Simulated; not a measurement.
## InP (F-43m): G0W0 under other settings

Aim: change settings of a G0W0 run on InP (F-43m) and see what moves.

Program: an electronic-structure code. Level of theory: G0W0 on PBE, plane waves, PAW; PAW set soft_1. Results are calculated unless marked as measured.

Report form: the programs' logs are mostly left out.

## (1) Starting point

The structure is cubic, space group F-43m (No. 216). The conventional cell has a = 5.869 Å, b = 5.869 Å, c = 5.869 Å, α = 90.00°, β = 90.00°, γ = 90.00°. Nearest to In lie 4 P at 2.54 Å. P has 4 In at 2.54 Å nearest. Farther neighbours are not listed.

Coordinates:

```cif
data_structure
_symmetry_space_group_name_H-M 'F-43m'
_symmetry_Int_Tables_number 216
_cell_length_a 5.8687
_cell_length_b 5.8687
_cell_length_c 5.8687
_cell_angle_alpha 90.000
_cell_angle_beta 90.000
_cell_angle_gamma 90.000
_cell_volume 202.13
loop_
_atom_site_label
_atom_site_type_symbol
_atom_site_symmetry_multiplicity
_atom_site_Wyckoff_symbol
_atom_site_fract_x
_atom_site_fract_y
_atom_site_fract_z
_atom_site_occupancy
In1 In 4 a 0.00000 0.00000 0.00000 1
P1 P 4 d 0.25000 0.25000 0.75000 1
```

The cell and positions come from the Crystallography Open Database and are kept as given unless a step says otherwise.

## (2) The base run: 4×4×4 mesh, 114 empty bands, screening to 100 eV, PAW set soft_1 files

Now the one-shot GW correction: screening in the RPA, then the self-energy of the levels asked for. This step takes PAW set soft_1 files.

Contents of input.yaml:

```yaml
crystal:
  lattice:
    - [0.0, 2.93435, 2.93435]
    - [2.93435, 0.0, 2.93435]
    - [2.93435, 2.93435, 0.0]
  atoms:
    - { symbol: In, position: [0.0, 0.0, 0.0] }
    - { symbol: P, position: [0.25, 0.25, 0.25] }
kpoints:
  mp_grid: { grid: [4, 4, 4] }
hamiltonian:
  xc: pbe
  pseudopotentials: { kind: paw, paw: { folder: soft_1 } }
scf:
  occupations: { method: fixed }
gw:
  n_empty_bands: 114
  ecut_chi: 100
  qp_bands: [v2, c2]
  qp_kpoints: band_edges
  screening: { model: contour_deformation }
```

Command:

```bash
> dft run input.yaml --threads 3 --pin off --max-ram 92160MiB --backend cuda --events-out ev --progress --plain --runs-dir out --devices 1 --max-vram 13GiB
```

Wall time 13 s (1 × NVIDIA H100 80GB HBM3 (shared by 6 runs) with 3 threads of AMD EPYC 7R13 (Zen 3), shared host); peak memory 1 GiB; 5.5 s of CPU time.

This step gave:

```
bands summed                                 : 123
RPA ε∞ on this mesh (eigenvalues)            : 47.17, 47.17, 47.17
plane waves in the screening matrix          : 113
q-points in the mesh                         : 64
G0W0 gap on the mesh                         : 1.176 eV
k of the valence top                         : 0, 0, 0
k of the conduction bottom                   : 0, 0, 0
starting gap on the mesh                     : 0.6788 eV
Z at the valence top                         : 0.7336
Z at the conduction bottom                   : 0.7538
least direct G0W0 gap on the computed points : 1.176 eV
```

The gap on the mesh goes from 0.68 eV to 1.18 eV, a correction of +0.50 eV. Between the two edge states, bare exchange in place of the xc potential would open the gap by 5.92 eV, and correlation takes back 5.43 eV.

## (3) Variant: potentials

Other atomic data (norm-conserving) test the pseudisation: the cutoff goes from 420 to 952.399 eV, with the same valence electrons.

This step: G0W0 on PBE, plane waves, norm-conserving pseudopotentials.

input.yaml: that of step 2 with these lines changed.

```diff
@@ -12,3 +12,3 @@
   xc: pbe
-  pseudopotentials: { kind: paw, paw: { folder: soft_1 } }
+  pseudopotentials: { kind: nc }
 scf:
```

It took 15 s on 1 × NVIDIA H100 80GB HBM3 (shared by 6 runs) with 3 threads; peak memory 1.1 GiB.

The G0W0 gap on the mesh is 1.180 eV.

Against the base:

| setting | base | variant |
| --- | --- | --- |
| files | PAW set soft_1 | norm-conserving |

| quantity | variant | base |
| --- | --- | --- |
| starting gap on the mesh | 0.671 | 0.679 |
| G0W0 gap on the mesh | 1.180 | 1.176 |
| least direct G0W0 gap on the computed points | 1.180 | 1.176 |
| Z at the valence top | 0.733 | 0.734 |
| Z at the conduction bottom | 0.754 | 0.754 |

## (4) Variant: potentials

This step: G0W0 on PBE, plane waves, PAW.

input.yaml: that of step 3 with these lines changed.

```diff
@@ -12,3 +12,3 @@
   xc: pbe
-  pseudopotentials: { kind: nc }
+  pseudopotentials: { kind: paw, source: dft }
 scf:
```

Run time: 14 s. Hardware: 1 × NVIDIA H100 80GB HBM3 (shared by 6 runs) with 3 threads; peak memory 1.1 GiB.

The G0W0 gap on the mesh is 1.148 eV.

Against the base:

```csv
setting,base,variant
files,PAW set soft_1,hard PAW
```

```csv
quantity,variant,base
starting gap on the mesh,0.680,0.679
G0W0 gap on the mesh,1.148,1.176
least direct G0W0 gap on the computed points,1.148,1.176
Z at the valence top,0.734,0.734
Z at the conduction bottom,0.754,0.754
```

## (5) Variant: frequency model

A plasmon pole stands in for the full frequency dependence of the screening; this run shows what that costs in accuracy.

This step: G0W0 on PBE, plane waves, PAW; PAW set soft_1.

input.yaml, the sections that differ from step 4:

```yaml
hamiltonian:
  xc: pbe
  pseudopotentials: { kind: paw, paw: { folder: soft_1 } }
gw:
  n_empty_bands: 114
  ecut_chi: 100
  qp_bands: [v2, c2]
  qp_kpoints: band_edges
  screening: { model: godby_needs }
# crystal, kpoints, scf: as in step 4
```

It took 10 s on 1 × NVIDIA H100 80GB HBM3 (shared by 6 runs) with 3 threads; peak memory 1 GiB.

The G0W0 gap on the mesh is 1.230 eV.

Against the base:

```csv
setting,base,variant
frequency model,contour deformation,plasmon pole
```

```
                                    quantity  variant   base
                    starting gap on the mesh    0.679  0.679
                        G0W0 gap on the mesh    1.230  1.176
least direct G0W0 gap on the computed points    1.230  1.176
                        Z at the valence top    0.770  0.734
                  Z at the conduction bottom    0.787  0.754
```

## (6) What came out

| Quantity | Value |
| --- | --- |
| base | 1.18 eV, 13 s |
| potentials | 1.18 eV, 15 s |
| potentials | 1.15 eV, 14 s |
| frequency model | 1.23 eV, 10 s |

Potentials: the gap moves by +0.004 eV (the plane-wave cutoff goes from 420 to 952.399 eV). Potentials: the gap moves by −0.03 eV (the plane-wave cutoff goes from 420 to 710 eV). Frequency model: the gap moves by +0.05 eV. All runs here use a coarse mesh and modest cutoffs; they test settings and are not final values. The 4×4×4 mesh is coarse for this cell (its supercell is 17 Å along the shortest edge). The RPA ε∞ on it, from the PBE start, is 47.17; such meshes misread the long-range screening, most where the gap is narrow. The RPA ε∞ on this mesh reaches over 25; with a narrow direct gap a coarse mesh can overstate it, and the correction is then too small. The many-body steps are scalar-relativistic: spin-orbit coupling is not in them.

[Paths, hosts, dates, memory and timing lines, banners, echoed tables and standing remarks are left out of the program output.]

[Logs are printed without paths, hosts, clocks, repeated set-up lines and the standing remarks that a program may print on its own settings, such as how far it seeks lower states.]

[Runs of the session that timed out or met a known fault of the program may be left out.]

[Cells called generated may have been cut or substituted from an entry of the Crystallography Open Database or the Materials Project.]

[Hosts, paths, dates, database ids (printed as entryN), source tags and the programs' standing remarks are cut or masked in the printed files.]
